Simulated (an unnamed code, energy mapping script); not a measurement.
## EuO: exchange couplings from total energies

How strongly do the moments of EuO couple under PBEsol+U (6 eV)? The plan is to run several orders and fit a Heisenberg model.

Method: PBEsol with U = 6 eV on Eu f, ortho-atomic projectors; plane waves, U on orthogonalised atomic orbitals unless named otherwise, collinear spin, no spin–orbit coupling, in the unnamed code.

Experimental background.

For EuO (bulk crystal), “Measurements of thermodynamic and transport properties of EuC2: a low-temperature analogue of EuO” (2011, arxiv:1103.0980) quotes earlier work: ordering temperature (Curie temperature, quoted) 69 K [literature value quoted in passing, without reference or sample details].

### 1. The structure

The structure is cubic, space group Fm-3m (No. 225). The conventional cell has a = 5.144 Å, b = 5.144 Å, c = 5.144 Å, α = 90.00°, β = 90.00°, γ = 90.00°. Nearest to Eu lie 6 O at 2.57 Å. O has 6 Eu at 2.57 Å nearest. Farther neighbours and most contacts between anions are not listed.

A Hubbard U penalises fractional filling of the shell. It raises the cost of virtual hops to the neighbours, so couplings that rest on such hops usually weaken.

### 2. Order 1: parallel, cell A of 4 atoms

Each cell gets its own parallel run on the same mesh, so that most of the mesh error cancels in the differences.

Contents of input.yaml:

```yaml
crystal:
  lattice:
    - [0.0, -2.57195, -2.57195]
    - [-2.57195, 0.0, -2.57195]
    - [2.57195, 2.57195, -5.1439]
  atoms:
    - { symbol: Eu, position: [0.5, 0.5, 0.5], spin: 7.0 }
    - { symbol: Eu, position: [0.0, 0.0, 0.0], spin: 7.0 }
    - { symbol: O, position: [0.75, 0.75, 0.75] }
    - { symbol: O, position: [0.25, 0.25, 0.25] }
magnetization:
  spin_polarized: true
kpoints:
  mp_grid: { grid: [9, 9, 9] }
hamiltonian:
  xc: pbesol
  hubbard:
    sites:
      - { species: Eu, l: f, u_eff: 6.0 }
      - { site: 0, l: f, u_eff: 6.0, starting_ns: [{ spin: up, occupation_matrix: eu1_major }, { spin: down, occupation_matrix: eu1_minor }] }
      - { site: 1, l: f, u_eff: 6.0, starting_ns: [{ spin: up, occupation_matrix: eu1_major }, { spin: down, occupation_matrix: eu1_minor }] }
    projectors: ortho-atomic
    occupation_matrices:
      eu1_major:
        matrix:
          - [0.987, 0.0, 0.0, 0.0, 0.0, 0.0, 0.0]
          - [0.0, 0.991, 0.0, 0.0, 0.0, 0.003, 0.0]
          - [0.0, 0.0, 0.991, 0.0, 0.0, 0.0, -0.003]
          - [0.0, 0.0, 0.0, 0.993, 0.0, 0.0, 0.0]
          - [0.0, 0.0, 0.0, 0.0, 0.986, 0.0, 0.0]
          - [0.0, 0.003, 0.0, 0.0, 0.0, 0.989, 0.0]
          - [0.0, 0.0, -0.003, 0.0, 0.0, 0.0, 0.989]
      eu1_minor:
        matrix:
          - [0.005, 0.0, 0.0, 0.0, 0.0, 0.0, 0.0]
          - [0.0, 0.003, 0.0, 0.0, 0.0, -0.001, 0.0]
          - [0.0, 0.0, 0.003, 0.0, 0.0, 0.0, 0.001]
          - [0.0, 0.0, 0.0, 0.002, 0.0, 0.0, 0.0]
          - [0.0, 0.0, 0.0, 0.0, 0.001, 0.0, 0.0]
          - [0.0, -0.001, 0.0, 0.0, 0.0, 0.004, 0.0]
          - [0.0, 0.0, 0.001, 0.0, 0.0, 0.0, 0.004]
scf:
  occupations: { method: fermi_dirac, width: 0.05 }
output:
  eigenvalues: true
```

Command:

```
$ dft run input.yaml --threads 8 --pin off --max-ram 61440MiB --backend cuda --events-out ev --progress --plain --runs-dir out --max-vram 78GiB
```

Numbers of over 12 decimals in the logs are rounded to 6 here.

The program printed:

```text
Warning: crystal.symmetry: narrowed to the stabiliser of the occupation matrices — unitary ops 24 → 8; lowered by the specified shells (site 0, l: f), (site 1, l: f); largest admitted image defect 1.3e-15, smallest excluded 4.5e-4 — at a rounding scale rather than a splitting's, so precision (not physics) most likely lowered the group: (i) a fixed point transcribed at too few decimals — re-emit the block at full precision (to 7 decimals or more, rounded to nearest) from a symmetrised source (a converged report's `n_mat` / `n_mat_spinor`) (of a frozen-density pass: in the run whose state it reads); [rest of the remark cut]
Engine: dft, aarch64-unknown-linux-gnu
Pseudopotentials: kind: paw
Pseudopotential: Eu, paw, valence charge 17, recommended cutoff 420 eV (normal), Eu.paw
Pseudopotential: O, paw, valence charge 6, recommended cutoff 420 eV (normal), O.paw
Functional definition: PBEsol
  exchange = pbesol_x
  correlation = pbesol_c
[...]
Crystal: 4 atoms, lattice volume = 68.053 Å³
Basis set: ecut = 420 eV, 1297 PW (Γ)
Bands: 36, of which v1, the nominal top of the filled ones, is band 23 counted from 1 (22 counted from 0)
Symmetry: 8 space group operations
k-points: 205 of 729
Non-local potential: Eu, projectors of the file, l = 0: 3, l = 1: 2, l = 2: 2, l = 3: 3
Non-local potential: O, projectors of the file, l = 0: 2, l = 1: 2, l = 2: 1
PAW form: soft (Blöchl's): semilocal exchange-correlation on the pseudo side does not see the compensation charge
PAW frozen core: Eu, regenerated for the run's functional, and the local potential with it (the file was generated under x = pbe(κ = 0.804, μ = 0.219515), c = pbe(β = 0.066725))
PAW frozen core: O, regenerated for the run's functional, and the local potential with it (the file was generated under x = pbe(κ = 0.804, μ = 0.219515), c = pbe(β = 0.066725))
PAW one-centre angular grid: Eu, 590 points (default); XC on 64 Gauss nodes
PAW one-centre angular grid: O, 110 points (default); XC on 64 Gauss nodes
Initial density: superposition of atomic densities (chi_scale 0.1, normalization cell)
Starting moments: Σ|m| = 14 μB on 2 of 4 sites
Initial wavefunctions: pseudopotential atomic-orbital guess
[...]
Functional: x = pbesol(κ = 0.804, μ = 0.123457), c = pbesol(β = 0.046)
SCF iter   1: F=—  HF=-18453.974817 eV  |F-HF|=—  |Δ(HF+E_count)|=         —  Δρ=3.51e-1 (↑3.51e-1 ↓2.73e-1)  dr2=1.28e1  dr2_m=5.88e1  M=14.000 μB ∫|m|=14.433 μB  β_m=1.00  ethr=3.10e-3  ⟨swp⟩=5.1  Hψ=52469  notcnv=0
preconditioner: auto → Resta (q_TF=auto, 2.556 Å⁻¹)  ε∞=5.0  [insulator: Δε(μ)=1.899 eV  Ē_g=14.631 eV  σ=0.050 eV  W_gap=1.00  n_scr=22 (ndim 8)  ℏωp=29.2 eV  f_vac=0.000  D(μ)=0.00/eV (n_scr^D=0)  ε∞_Penn≈5.0]
spin=Collinear: Resta preconditioning applied to the charge; magnetization (m = ρ↑ − ρ↓) channel mixes plain (no charge-response kernel on spin).
SCF iter   2: F=—  HF=-18438.701311 eV  |F-HF|=—  |Δ(HF+E_count)|=    1.53e1  Δρ=6.22e-2 (↑6.22e-2 ↓3.17e-2)  dr2=2.47e0  dr2_m=1.00e0  M=14.000 μB ∫|m|=14.383 μB  β_m=1.00  ethr=3.10e-3  ⟨swp⟩=3.3  Hψ=41304  notcnv=0  defer=710
[...]
SCF iter   9: F=—  HF=-18455.763509 eV  |F-HF|=—  |Δ(HF+E_count)|=   1.43e-1  Δρ=4.50e-3 (↑4.50e-3 ↓3.58e-3)  dr2=6.35e-4  dr2_m=1.01e-2  M=14.000 μB ∫|m|=14.395 μB  β_m=0.30  ethr=9.06e-8  ⟨swp⟩=3.6  Hψ=41114  notcnv=0  defer=625
Mixer restart at iter 9: flushing history
spin-set hold released at iteration 9 (site moments contracting): the magnetisation degrees of freedom join the quasi-Newton model from the next iteration; the mixer history was flushed
SCF iter  10: F=—  HF=-18455.834090 eV  |F-HF|=—  |Δ(HF+E_count)|=   7.06e-2  Δρ=2.95e-3 (↑2.85e-3 ↓2.95e-3)  dr2=1.06e-5  dr2_m=5.24e-3  M=14.000 μB ∫|m|=14.397 μB  β_m=0.65  ethr=9.06e-8  ⟨swp⟩=3.2  Hψ=37197  notcnv=0  defer=620
SCF iter  11: F=—  HF=-18455.908950 eV  |F-HF|=—  |Δ(HF+E_count)|=   7.49e-2  Δρ=3.11e-3 (↑3.11e-3 ↓4.29e-4)  dr2=4.18e-3  dr2_m=1.85e-3  M=14.000 μB ∫|m|=14.402 μB  β_m=0.50  ethr=2.30e-8  ⟨swp⟩=4.8  Hψ=55371  notcnv=0  defer=644
SCF iter  12: F=—  HF=-18455.907006 eV  |F-HF|=—  |Δ(HF+E_count)|=   1.94e-3  Δρ=6.78e-4 (↑6.78e-4 ↓4.89e-4)  dr2=1.92e-5  dr2_m=2.11e-4  M=14.000 μB ∫|m|=14.404 μB  β_m=0.75  ethr=2.30e-8  ⟨swp⟩=3.5  Hψ=41157  notcnv=0  defer=749
SCF iter  13: F=—  HF=-18455.907114 eV  |F-HF|=—  |Δ(HF+E_count)|=   1.08e-4  Δρ=2.08e-4 (↑2.08e-4 ↓1.56e-4)  dr2=3.02e-5  dr2_m=1.30e-5  M=14.000 μB ∫|m|=14.406 μB  β_m=0.83  ethr=2.30e-8  ⟨swp⟩=2.1  Hψ=26646  notcnv=0  defer=746
SCF iter  14: F=—  HF=-18455.907116 eV  |F-HF|=—  |Δ(HF+E_count)|=   2.47e-6  Δρ=1.35e-4 (↑1.35e-4 ↓8.25e-5)  dr2=2.51e-5  dr2_m=7.00e-7  M=14.000 μB ∫|m|=14.407 μB  β_m=0.63  ethr=2.30e-8  ⟨swp⟩=2.4  Hψ=24069  notcnv=0  defer=745
SCF iter  15: F=—  HF=-18455.907111 eV  |F-HF|=—  |Δ(HF+E_count)|=   5.59e-6  Δρ=1.67e-5 (↑1.67e-5 ↓1.62e-5)  dr2=2.57e-8  dr2_m=1.61e-7  M=14.000 μB ∫|m|=14.407 μB  β_m=0.81  ethr=2.17e-10  ⟨swp⟩=10.9  Hψ=76914  notcnv=0
SCF iter  16: F=-18455.907111 eV  HF=-18455.907111 eV  |F-HF|=7.06e-10  |Δ(HF+E_count)|=   1.18e-7  Δρ=1.69e-6 (↑1.58e-6 ↓1.69e-6)  dr2=1.81e-9  dr2_m=1.14e-9  M=14.000 μB ∫|m|=14.408 μB  ethr=5.59e-11  ⟨swp⟩=5.1  Hψ=50430  notcnv=0
SCF 1 converged in 16 iterations: F = -18455.907111 eV  dr2 = 1.81e-9
  greatest PAW one-centre occupation: 1.000 electrons in one spin orbital (limit 2), on the Eu atom at site 1 (counted from 0), in its partial waves of l = 0
SCF converged after 16 iterations
Magnetization: 14.0000 μB (30.0000 up, 16.0000 down)
Absolute magnetization: 14.4076 μB (∫|ρ↑−ρ↓|, with the PAW one-centre terms)
Spin contamination: 0.0282 ħ² per cell (⟨S²⟩ above its minimum at these occupations)
Per-site moments (μB) at R_I (Å): [(6.755298, 1.060929), (6.755298, 1.060929), (-0.088482, 1.060929), (-0.088482, 1.060929)]
Free energy (F): -18455.907111 eV
Harris-Foulkes:  -18455.907111 eV  (|F-HF|=7.06e-10)
Internal energy: -18455.906350 eV  (E = F + TS)
E sigma→0 (E₀):  -18455.906730 eV
Entropy (-TS):   -0.000761 eV (-0.190 meV/atom)
Fermi energy:    12.730025 eV
--- Per-component energies (eV) ---
  E_band       = 102.961549
  E_kinetic    = 1052.445017
  E_local      = -3937.394387  (includes V_loc(G=0)·N_el)
  E_nonlocal   = 1060.817122
  E_hartree    = 1544.085835
  E_xc         = -498.915595
  E_vxc        = -593.612512  (∫ρ·V_xc dr)
  E_hubbard    = 0.548991  (on-site DFT+U / exact-exchange correction)
  E_vhub       = -40.573930  (the Hubbard potential's part of the band-sum identity)
  E_paw        = -12885.152535  (= ΣΔE_a)
  E_vpaw       = -526.894195  (= ΣTr[D̂ρ^β])
  E_aug_tail   = 0.004800  (compensation charges beyond the density's cutoff)
  E_ewald      = -4793.589835
  E_core_change = 1.244238  (= ΣΔE_core)
  E_smearing   = -0.000761  (= −TS)
  E_closure    = 0.000000  (closes the sum)
  Σ components = -18455.907111   (vs F -18455.907111, Δ=0.00e0)
--- Specified on-site occupations, and those of the state reported ---
  electrons in the specified blocks: 13.8960 specified, 13.8907 found
  site 1 (l=f) ↓: largest change of an orbital's occupation 0.0009; electrons 0.0220 specified, 0.0189 found; spectral distance 0.0015
  site 0 (l=f) ↓: largest change of an orbital's occupation 0.0009; electrons 0.0220 specified, 0.0189 found; spectral distance 0.0015
  site 1 (l=f) ↑: largest change of an orbital's occupation 0.0009; electrons 6.9260 specified, 6.9265 found; spectral distance 0.0016
  site 0 (l=f) ↑: largest change of an orbital's occupation 0.0009; electrons 6.9260 specified, 6.9265 found; spectral distance 0.0016
--- Band table (eV; the first three rows and the last of 410) ---
  k-point 0 ↑: bands = [... 19 lower, 11.6009, 11.8528, 11.8528, 11.8768, 11.8832, 11.8837, 11.8837, 11.8930, ... 9 higher]
  k-point 1 ↑: bands = [... 19 lower, 11.6081, 11.8649, 11.8649, 11.8719, 11.8719, 11.8814, 11.8835, 11.8927, ... 9 higher]
  k-point 2 ↑: bands = [... 19 lower, 11.6290, 11.8404, 11.8404, 11.8844, 11.8918, 11.8991, 11.9025, 11.9025, ... 9 higher]
  k-point 204 ↓: bands = [... 19 lower, 17.9805, 19.5098, 19.7712, 20.3056, 20.7807, 21.6864, 21.7350, 21.8620, ... 9 higher]
Occupation matrices written to <dir>
```

Wall time 3.2 s (1 × NVIDIA GB200 with 8 threads of Arm Neoverse V2, shared host); peak memory 1.3 GiB; 13 s of CPU time.

The column dr2 measures how far the density is from self-consistency, as an energy; F and HF (Harris–Foulkes) agree once it is small.

Spin moment in the sphere by atom:

| atom | spin moment in the sphere (μB) |
| --- | --- |
| Eu1 | 6.76 |
| Eu2 | 6.76 |
| O3 | -0.09 |
| O4 | -0.09 |

The run ends ferromagnetic.

### 3. Run 2 (compensated +−; cell A, 4 atoms)

This order reverses 6 of the 12 neighbours at 3.64 Å, 6 of the 6 neighbours at 5.14 Å and 12 of the 24 neighbours at 6.30 Å, counted for an average magnetic atom.

Edit input.yaml of step 2 so:

```diff
@@ -7,3 +7,3 @@
     - { symbol: Eu, position: [0.5, 0.5, 0.5], spin: 7.0 }
-    - { symbol: Eu, position: [0.0, 0.0, 0.0], spin: 7.0 }
+    - { symbol: Eu, position: [0.0, 0.0, 0.0], spin: -7.0 }
     - { symbol: O, position: [0.75, 0.75, 0.75] }
@@ -20,3 +20,3 @@
       - { site: 0, l: f, u_eff: 6.0, starting_ns: [{ spin: up, occupation_matrix: eu1_major }, { spin: down, occupation_matrix: eu1_minor }] }
-      - { site: 1, l: f, u_eff: 6.0, starting_ns: [{ spin: up, occupation_matrix: eu1_major }, { spin: down, occupation_matrix: eu1_minor }] }
+      - { site: 1, l: f, u_eff: 6.0, starting_ns: [{ spin: up, occupation_matrix: eu1_minor }, { spin: down, occupation_matrix: eu1_major }] }
     projectors: ortho-atomic
```

The program printed:

```text
[...]
Crystal: 4 atoms, lattice volume = 68.053 Å³
Basis set: ecut = 420 eV, 1297 PW (Γ)
Bands: 36, of which v1, the nominal top of the filled ones, is band 23 counted from 1 (22 counted from 0)
Symmetry: 4 space group operations
k-points: 205 of 729
[...]
Starting moments: Σ|m| = 14 μB on 2 of 4 sites
[...]
the translation (0.5, 0.5, 0.5) carries every atom to within crystal.symmetry.tolerance of an atom of its element with the starting moment reversed, but both spin channels are solved: the dense algebra is the device's
SCF iter   1: F=—  HF=-18454.271546 eV  |F-HF|=—  |Δ(HF+E_count)|=         —  Δρ=3.15e-1 (↑3.15e-1 ↓3.15e-1)  dr2=1.28e1  dr2_m=5.91e1  M=0.000 μB ∫|m|=14.207 μB  β_m=1.00  ethr=3.10e-3  ⟨swp⟩=4.9  Hψ=53653  notcnv=0  defer=16
[...]
SCF iter   2: F=—  HF=-18438.668098 eV  |F-HF|=—  |Δ(HF+E_count)|=    1.56e1  Δρ=4.95e-2 (↑4.95e-2 ↓4.92e-2)  dr2=2.52e0  dr2_m=9.93e-1  M=-0.000 μB ∫|m|=14.144 μB  β_m=1.00  ethr=3.10e-3  ⟨swp⟩=3.0  Hψ=41095  notcnv=0  defer=3020
[...]
SCF iter   9: F=—  HF=-18455.718130 eV  |F-HF|=—  |Δ(HF+E_count)|=   1.43e-1  Δρ=3.79e-3 (↑3.76e-3 ↓3.79e-3)  dr2=9.60e-5  dr2_m=8.86e-3  M=0.000 μB ∫|m|=14.055 μB  β_m=0.30  ethr=1.17e-7  ⟨swp⟩=3.2  Hψ=33344  notcnv=0  defer=2530
[...]
SCF iter  15: F=-18455.861480 eV  HF=-18455.861480 eV  |F-HF|=9.23e-9  |Δ(HF+E_count)|=   3.05e-6  Δρ=2.96e-6 (↑2.88e-6 ↓2.96e-6)  dr2=3.06e-9  dr2_m=3.28e-9  M=0.000 μB ∫|m|=14.056 μB  ethr=2.17e-10  ⟨swp⟩=14.5  Hψ=93859  notcnv=0
SCF 1 converged in 15 iterations: F = -18455.861480 eV  dr2 = 3.06e-9
[...]
SCF converged after 15 iterations
Magnetization: 0.0000 μB (23.0000 up, 23.0000 down)
Absolute magnetization: 14.0563 μB (∫|ρ↑−ρ↓|, with the PAW one-centre terms)
[...]
Per-site moments (μB) at R_I (Å): [(6.746229, 1.060929), (-6.746228, 1.060929), (-4.420352933426745e-7, 1.060929), (-4.420352933745096e-7, 1.060929)]
Free energy (F): -18455.861480 eV
[...]
Internal energy: -18455.861468 eV  (E = F + TS)
E sigma→0 (E₀):  -18455.861474 eV
Entropy (-TS):   -0.000012 eV (-0.003 meV/atom)
Fermi energy:    12.796747 eV
[...]
--- Specified on-site occupations, and those of the state reported ---
  electrons in the specified blocks: 13.8960 specified, 13.9109 found
[...]
--- Band table (eV; the first three rows and the last of 410) ---
  k-point 0 ↑: bands = [... 19 lower, 11.9563, 12.2746, 12.3326, 12.3326, 13.9879, 15.9908, 16.1106, 16.1106, ... 9 higher]
  k-point 1 ↑: bands = [... 19 lower, 11.9563, 12.2468, 12.3154, 12.3154, 14.1580, 15.9499, 16.1722, 16.1722, ... 9 higher]
  k-point 2 ↑: bands = [... 19 lower, 11.9563, 12.1942, 12.2735, 12.2735, 14.6097, 15.8534, 16.3484, 16.3484, ... 9 higher]
  k-point 204 ↓: bands = [... 19 lower, 11.8397, 11.8577, 11.9864, 12.0618, 14.8366, 15.8444, 17.2850, 17.6358, ... 9 higher]
Occupation matrices written to <dir>
```

It took 2.7 s on 1 × NVIDIA GB200 with 8 threads; peak memory 1.3 GiB; 11 s of CPU time.

Spin moment in the sphere by atom:

| atom | spin moment in the sphere (μB) |
| --- | --- |
| Eu1 | 6.75 |
| Eu2 | -6.75 |
| O3 | 0.00 |
| O4 | 0.00 |

The run ends antiferromagnetic, 22.63 meV a magnetic atom above the parallel order of its cell.

### 4. Run 3 (parallel; cell B, 4 atoms)

The parallel order again, as the reference for this cell.

This run holds the same structure in another cell (c 6.300 → 5.144 Å, α 73.2 → 90.0°, β 73.2 → 90.0°, γ 60.0 → 90.0°).

Edit input.yaml of step 3 so:

```diff
@@ -3,9 +3,9 @@
     - [0.0, -2.57195, -2.57195]
-    - [-2.57195, 0.0, -2.57195]
-    - [2.57195, 2.57195, -5.1439]
+    - [0.0, 2.57195, -2.57195]
+    - [5.1439, 0.0, 0.0]
   atoms:
     - { symbol: Eu, position: [0.5, 0.5, 0.5], spin: 7.0 }
-    - { symbol: Eu, position: [0.0, 0.0, 0.0], spin: -7.0 }
-    - { symbol: O, position: [0.75, 0.75, 0.75] }
-    - { symbol: O, position: [0.25, 0.25, 0.25] }
+    - { symbol: Eu, position: [0.0, 0.0, 0.0], spin: 7.0 }
+    - { symbol: O, position: [0.5, 0.5, 0.0] }
+    - { symbol: O, position: [0.0, 0.0, 0.5] }
 magnetization:
@@ -13,3 +13,3 @@
 kpoints:
-  mp_grid: { grid: [9, 9, 9] }
+  mp_grid: { grid: [8, 8, 6] }
 hamiltonian:
@@ -20,3 +20,3 @@
       - { site: 0, l: f, u_eff: 6.0, starting_ns: [{ spin: up, occupation_matrix: eu1_major }, { spin: down, occupation_matrix: eu1_minor }] }
-      - { site: 1, l: f, u_eff: 6.0, starting_ns: [{ spin: up, occupation_matrix: eu1_minor }, { spin: down, occupation_matrix: eu1_major }] }
+      - { site: 1, l: f, u_eff: 6.0, starting_ns: [{ spin: up, occupation_matrix: eu1_major }, { spin: down, occupation_matrix: eu1_minor }] }
     projectors: ortho-atomic
```

The program printed:

```text
[...]
Crystal: 4 atoms, lattice volume = 68.053 Å³
Basis set: ecut = 420 eV, 1297 PW (Γ)
Bands: 36, of which v1, the nominal top of the filled ones, is band 23 counted from 1 (22 counted from 0)
Symmetry: 16 space group operations
k-points: 84 of 384
[...]
Starting moments: Σ|m| = 14 μB on 2 of 4 sites
[...]
k-point 1 ↑: bands = [... 19 lower, 11.7433, 11.7433, 11.7626, 11.8569, 11.8569, 11.8621, 12.3893, 12.3893, ... 9 higher]
  k-point 2 ↑: bands = [... 19 lower, 11.7364, 11.7364, 11.7873, 11.8010, 11.8010, 11.8119, 12.1125, 12.3885, ... 9 higher]
  k-point 83 ↓: bands = [... 19 lower, 16.4197, 19.3214, 19.3214, 21.8414, 21.8414, 22.0292, 22.0292, 22.0292, ... 9 higher]
Occupation matrices written to <dir>
[key lines of the parts left out:]
SCF converged after 16 iterations
Magnetization: 14.0000 μB (30.0000 up, 16.0000 down)
Free energy (F): -18455.906825 eV
Fermi energy:    12.699857 eV
```

Wall time 2.4 s (1 × NVIDIA GB200 with 8 threads); peak memory 1.1 GiB.

The run ends ferromagnetic. For each magnetic atom its energy differs from the parallel run of the first cell by 0.24 meV, an error that one common reference would have brought in.

### 5. Run 4 (compensated +−; cell B, 4 atoms)

This order reverses 8 of the 12 neighbours at 3.64 Å, 0 of the 6 neighbours at 5.14 Å and 16 of the 24 neighbours at 6.30 Å, counted for an average magnetic atom.

Edit input.yaml of step 4 so:

```diff
@@ -7,3 +7,3 @@
     - { symbol: Eu, position: [0.5, 0.5, 0.5], spin: 7.0 }
-    - { symbol: Eu, position: [0.0, 0.0, 0.0], spin: 7.0 }
+    - { symbol: Eu, position: [0.0, 0.0, 0.0], spin: -7.0 }
     - { symbol: O, position: [0.5, 0.5, 0.0] }
@@ -20,3 +20,3 @@
       - { site: 0, l: f, u_eff: 6.0, starting_ns: [{ spin: up, occupation_matrix: eu1_major }, { spin: down, occupation_matrix: eu1_minor }] }
-      - { site: 1, l: f, u_eff: 6.0, starting_ns: [{ spin: up, occupation_matrix: eu1_major }, { spin: down, occupation_matrix: eu1_minor }] }
+      - { site: 1, l: f, u_eff: 6.0, starting_ns: [{ spin: up, occupation_matrix: eu1_minor }, { spin: down, occupation_matrix: eu1_major }] }
     projectors: ortho-atomic
```

The program printed:

```text
[...]
Crystal: 4 atoms, lattice volume = 68.053 Å³
Basis set: ecut = 420 eV, 1297 PW (Γ)
Bands: 36, of which v1, the nominal top of the filled ones, is band 23 counted from 1 (22 counted from 0)
Symmetry: 8 space group operations
k-points: 84 of 384
[...]
Starting moments: Σ|m| = 14 μB on 2 of 4 sites
[...]
k-point 1 ↑: bands = [... 19 lower, 11.9253, 12.1390, 12.4877, 12.4877, 13.2215, 14.4053, 15.9245, 16.4603, ... 9 higher]
  k-point 2 ↑: bands = [... 19 lower, 11.8538, 12.0091, 12.4673, 12.4673, 13.5868, 15.1817, 15.2636, 16.9638, ... 9 higher]
  k-point 83 ↓: bands = [... 19 lower, 11.8498, 11.9036, 11.9185, 12.0074, 15.7102, 15.7102, 16.5355, 16.5355, ... 9 higher]
Occupation matrices written to <dir>
[key lines of the parts left out:]
SCF converged after 15 iterations
Magnetization: -0.0000 μB (23.0000 up, 23.0000 down)
Free energy (F): -18455.858825 eV
Fermi energy:    12.828329 eV
```

It took 1.6 s on 1 × NVIDIA GB200 with 8 threads; peak memory 1.1 GiB; 4.3 s of CPU time.

The run ends antiferromagnetic, 23.73 meV a magnetic atom above the parallel order of its cell.

(Continued in part 2 of 3.)

[Logs and program files are shortened in this print: banners, set-up blocks, solver, clock and traceback lines can be left out without a mark of their own.]

[Logs are printed without paths, hosts, clocks, repeated set-up lines and the standing remarks that a program may print on its own settings, such as how far it seeks lower states.]

[Hosts, paths, dates, database ids (printed as entryN), source tags and the programs' standing remarks are cut or masked in the printed files.]

[Where a cell is said to come from a database of computed structures, the database is the Materials Project.]
